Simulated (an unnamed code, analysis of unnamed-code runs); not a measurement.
# Charge state 0 of Ga_i (6-fold void) in GaN (F-43m), part 3 of 3

One charge state (0) of a self-interstitial in GaN (F-43m), run in a cell of 54 host atoms with 1 Ga put in.

unnamed code; plane-wave PAW DFT, PBE; relaxation and single points of a defect supercell.

So far: Starting point; Geometry, PBE; Single point on the relaxed structure.

## 3. Single point on the relaxed structure (continued)

Level of this step: plane-wave PAW DFT, PBE; single point of a neutral defect supercell on the structure relaxed with PBE; PAW set soft_1 (unnamed code).

Valence density in the ab plane at fractional z = 0.708, through the centre, with atoms of Ga and N within 0.45 Å of it. It is the smooth field of the valence electrons, not physical close to the nuclei.

Ten steps, logarithmic in the rise over the least value, from '_' (0.05 × 1e0 e/Å³) to '@' (9.55 × 1e0 e/Å³), each cell a mean:
```
##==------------++####==::::::::++@@@@##--::::::--**%%
++==::::::--::::--======::......::++**++--::....::--++
==----::::------::--======::..__..--====--::..__..::--
++++==--::--==------==++++==::....::==++++--::____::--
++##**++----------::--++**++==::..::==**##**==::..::--
++####**==--------::::==++++++------==**####++==------
==++****++----====--::::--======++**++++******====++++
**========--==****==::....::--==##@@%%++========++##@@
%%++--::::::==**%%##--..____..::++@@@@##--::::::--##@@
##++--......::==****==::..____..::++****--::....::--**
====--..____..::======--..______..::====--::..____::--
==++==--..____..--==++++--::____..::==++++--::____..::
==****++--::....--==****++==::....::==**##**==::....::
==**####++--------==**####++==------==**####++==--::--
==++**##**====****++++******====****++++******====++++
%%++==++======##@@%%++==========##@@%%++==========##@@
@@**----::::--**@@@@**--::::::--++@@@@**--::::::--**@@
**++--........--++**++--::......--++**++--........--++
------..______..--======::..____..--====--::______..::
--====--..____..::==++++==::..__..--==++++--::______::
==++**++--::....::==**##**++--....--++**##**==::....::
==**####++--::--====++####**==------==**####++==----::
==++**##**==--++****++++**++====++**++++****++====++++
**====++++==--==##@@##======--==##@@@@++========++%%@@
```
Columns run along a (9.6 Å), rows up along b (9.6 Å). Atoms in or near the plane, at fractional coordinates: Ga at (0.98, 0.01), N at (0.09, 0.07), Ga at (0.00, 0.33), N at (0.08, 0.41), Ga at (0.99, 0.66), N at (0.06, 0.75), Ga at (0.35, 0.02), N at (0.42, 0.10), Ga at (0.33, 0.34), N at (0.42, 0.41), Ga at (0.67, 0.00), N at (0.74, 0.09), Ga at (0.66, 0.34), N at (0.75, 0.42) and more.

## 4. A variation

The first relaxation is repeated from another random start, with a change in its input.

The input, q0_M1.try0/input.yaml:

```yaml
crystal:
  lattice:
    - [0.0, 2.27442012, 2.27442012]
    - [2.27442012, 0.0, 2.27442012]
    - [2.27442012, 2.27442012, 0.0]
  atoms:
    - { symbol: Ga, position: [0.0, 0.0, 0.0] }
    - { symbol: "N", position: [0.25, 0.25, 0.25] }
  supercell: [3, 3, 3]
  defects:
    - { interstitial: { symbol: Ga, position: [0.208333, 0.875, 0.708333] } }
basis:
  ecutwfc: 420
  xc_grid: 2
hamiltonian:
  xc: pbe
  pseudopotentials: { kind: paw, paw: { folder: soft_1 } }
kpoints:
  mp_grid: { grid: [1, 1, 1] }
magnetization:
  spin_polarized: true
  initial_magnetization: 1
  spin_locking: { lock_magnetization: hard }
scf:
  occupations: { method: gaussian, width: 0.2 }
  max_iter: 100
output:
  forces: true
  charged_corrections:
    epsilon: 6.0
    static_epsilon: 10.56
    defect_position: [0.208333, 0.875, 0.708333]
relax:
  f_tol: 0.01
  max_steps: 40
  random_displacement: { amplitude: 0.05, seed: 9731 }
```

Command:

```bash
> dft run input.yaml --threads 4 --pin off --max-ram 7536MiB --backend cpu --events-out ev --progress --plain --runs-dir out
```

Numbers of over 12 decimals in the logs are rounded to 6 here.

The program printed:

```text
[...]
Crystal: 55 atoms, lattice volume = 635.339 Å³
Basis set: ecut = 420 eV, 12387 PW (Γ), exchange–correlation on 144×144×144 points (8 copies of the dense FFT grid, shifted against one another)
Bands: 305, of which v1, the nominal top of the filled ones, is band 250 counted from 1 (249 counted from 0)
Symmetry: 1 space group operations
k-points: 1
[...]
Starting moments: Σ|m| = 1 μB on 55 of 55 sites
[...]
SCF iter   1: F=—  HF=-116313.767865 eV  |F-HF|=—  |Δ(HF+E_count)|=         —  Δρ=5.72e-2 (↑5.50e-2 ↓5.72e-2)  dr2=7.45e1  dr2_m=3.37e-2  M=1.000 μB ∫|m|=1.037 μB  β_m=0.30  ethr=3.10e-3  ⟨swp⟩=7.0  Hψ=2278  notcnv=0
[...]
SCF iter  10: F=-116293.217046 eV  HF=-116293.217048 eV  |F-HF|=2.18e-6  |Δ(HF+E_count)|=   2.42e-6  Δρ=7.90e-6 (↑7.82e-6 ↓7.90e-6)  dr2=1.35e-6  dr2_m=6.27e-9  M=1.000 μB ∫|m|=1.100 μB  ethr=5.01e-10  ⟨swp⟩=5.0  Hψ=2131  notcnv=0
SCF 1 converged in 10 iterations: F = -116293.217046 eV  dr2 = 1.35e-6
[...]
relax step   1: F+E_penalty+E_count = -116293.21704574 eV  Δ(F+E_penalty+E_count) = +0.000e0 eV  max|allowed force component| = 1.423e1 eV/Å  Δτ_max = 0.0000 Å  (10 SCF iters, dr2 threshold 2.50e-6 eV, accepted)
[...]
relax step   2: F+E_penalty+E_count = -116299.22332954 eV  Δ(F+E_penalty+E_count) = -6.006e0 eV  max|allowed force component| = 5.401e0 eV/Å  Δτ_max = 0.1999 Å  (7 SCF iters, dr2 threshold 1.00e-4 eV, accepted)
[...]
[... 1 atom left out ...]
  atom   4  N      0.00134991     0.00288497    -0.00062919
  atom   5  Ga     0.00197267    -0.00208336    -0.00074141
  atom   6  N     -0.00282009     0.00171011    -0.00099716
  [... 11 atoms left out ...]
  atom  18  N      0.00164253     0.00617804    -0.00171887
  [... 2 atoms left out ...]
  atom  21  Ga    -0.00166752    -0.00276657     0.00286806
  [... 1 atom left out ...]
  atom  23  Ga     0.00055381     0.00030283     0.00158315
  [... 10 atoms left out ...]
  atom  34  N      0.00211268     0.00151365    -0.00242212
  atom  35  Ga     0.00059701    -0.00156820    -0.00006022
  atom  36  N      0.00521321     0.00497409    -0.00461199
  [... 18 atoms left out ...]
  atom  55  Ga     0.00044991    -0.00183374     0.00159461
  max |Σ_I F_I| component: 2.58e-5 eV/Å
--- Band table (eV) ---
[...]
--- Relaxed structure (10 steps of the walk, 10 accepted, 0 SCFs on fresh bases) ---
  F+E_penalty+E_count = -116301.92572976 eV   max|allowed force component| = 6.825e-3 eV/Å
  atoms:
    - { symbol: Ga, position: [-0.014137, 0.015377, 0.012663] }
    - { symbol: N, position: [0.084989, 0.085780, 0.083199] }
    [... 1 atom left out ...]
    - { symbol: N, position: [0.084991, 0.085795, 0.409405] }
    - { symbol: Ga, position: [-0.014070, 0.015276, 0.649477] }
    - { symbol: N, position: [0.082801, 0.087680, 0.746474] }
    [... 11 atoms left out ...]
    - { symbol: N, position: [0.082829, 0.749093, 0.746348] }
    [... 2 atoms left out ...]
    - { symbol: Ga, position: [0.334757, 0.000960, 0.329310] }
    [... 1 atom left out ...]
    - { symbol: Ga, position: [0.349061, 0.015296, 0.649495] }
    [... 10 atoms left out ...]
    - { symbol: N, position: [0.419592, 0.751206, 0.409395] }
    - { symbol: Ga, position: [0.349107, 0.652103, 0.649471] }
    - { symbol: N, position: [0.421472, 0.749088, 0.746313] }
    [... 18 atoms left out ...]
    - { symbol: Ga, position: [0.167487, 0.833685, 0.831093] }
[key lines of the parts left out:]
SCF converged after 2 iterations
Magnetization: 1.0000 μB (250.0000 up, 249.0000 down)
Free energy (F): -116301.925730 eV
Fermi energy:    12.593321 (↑ 12.837145, ↓ 11.843017) eV
```

Run time: 98 s. Hardware: 4 threads of Arm Neoverse V1, shared host; peak memory 1.5 GiB.

The run converged with other settings, drawn as a test and not checked for convergence; the results below rest on the first set.

What was changed: wide smearing.

Its energy stands 0.041 eV above that of the sound run.

From the caveats of place-levels on the PBE run of this state at a 2×2×2 shifted mesh, each cut to its opening words:

- charge 0 (1 μB): its moments are held at its close (magnetization.spin_locking), by a field of 0.049 eV a Bohr magneton, and its energy and levels are of the state that this [...]

## 5. Results

* charge: 0
* total moment: 1.00 μB, locked in the input
* energy gained in the first finished relaxation of this state as set up: 9.25 eV, from the start as set up
* largest displacement from the places given at the start: 0.86 Å
* neighbours of Ga55: N 1.95, N 2.00, N 2.01, N 2.18, Ga 2.29, Ga 2.48, Ga 2.48 Å
* states at the filling edge: highest filled above lowest empty

What this shows: At charge 0 the cell relaxes by 9.25 eV from its start (a figure that depends in part on that start) in its first finished relaxation; after the last one (PBE) atoms stand up to 0.86 Å from the places given at the start. place-levels (PBE) holds charge 0 at 1 μB. The energy fell by 9.247 eV from the randomly displaced start; against the sites as typed, Ga55 ends farthest off, by 0.86 Å, once the mean shift is taken out. Ga55 ends 0.86 Å from where it was put, so the defect's name tells the start alone. Under PBE at a 2×2×2 shifted mesh, the highest filled level lies above the lowest empty one, over k-points or spin channels, under a smearing of 0.01 eV. Keep in mind: PBE makes the gap too small and tends to spread out bound carriers; force components of up to 1.03 eV/Å remain in a run at the final settings.

[Logs are printed without paths, hosts, clocks, repeated set-up lines and the standing remarks that a program may print on its own settings, such as how far it seeks lower states.]

[Hosts, paths, dates, database ids (printed as entryN), source tags and the programs' standing remarks are cut or masked in the printed files.]

[A defect's name tells the site on which it was built; relaxed atoms can leave that site.]

[For some hosts the program warned that the k-mesh of the response run may be too coarse for force constants and the static dielectric constant; such warnings are not shown here.]
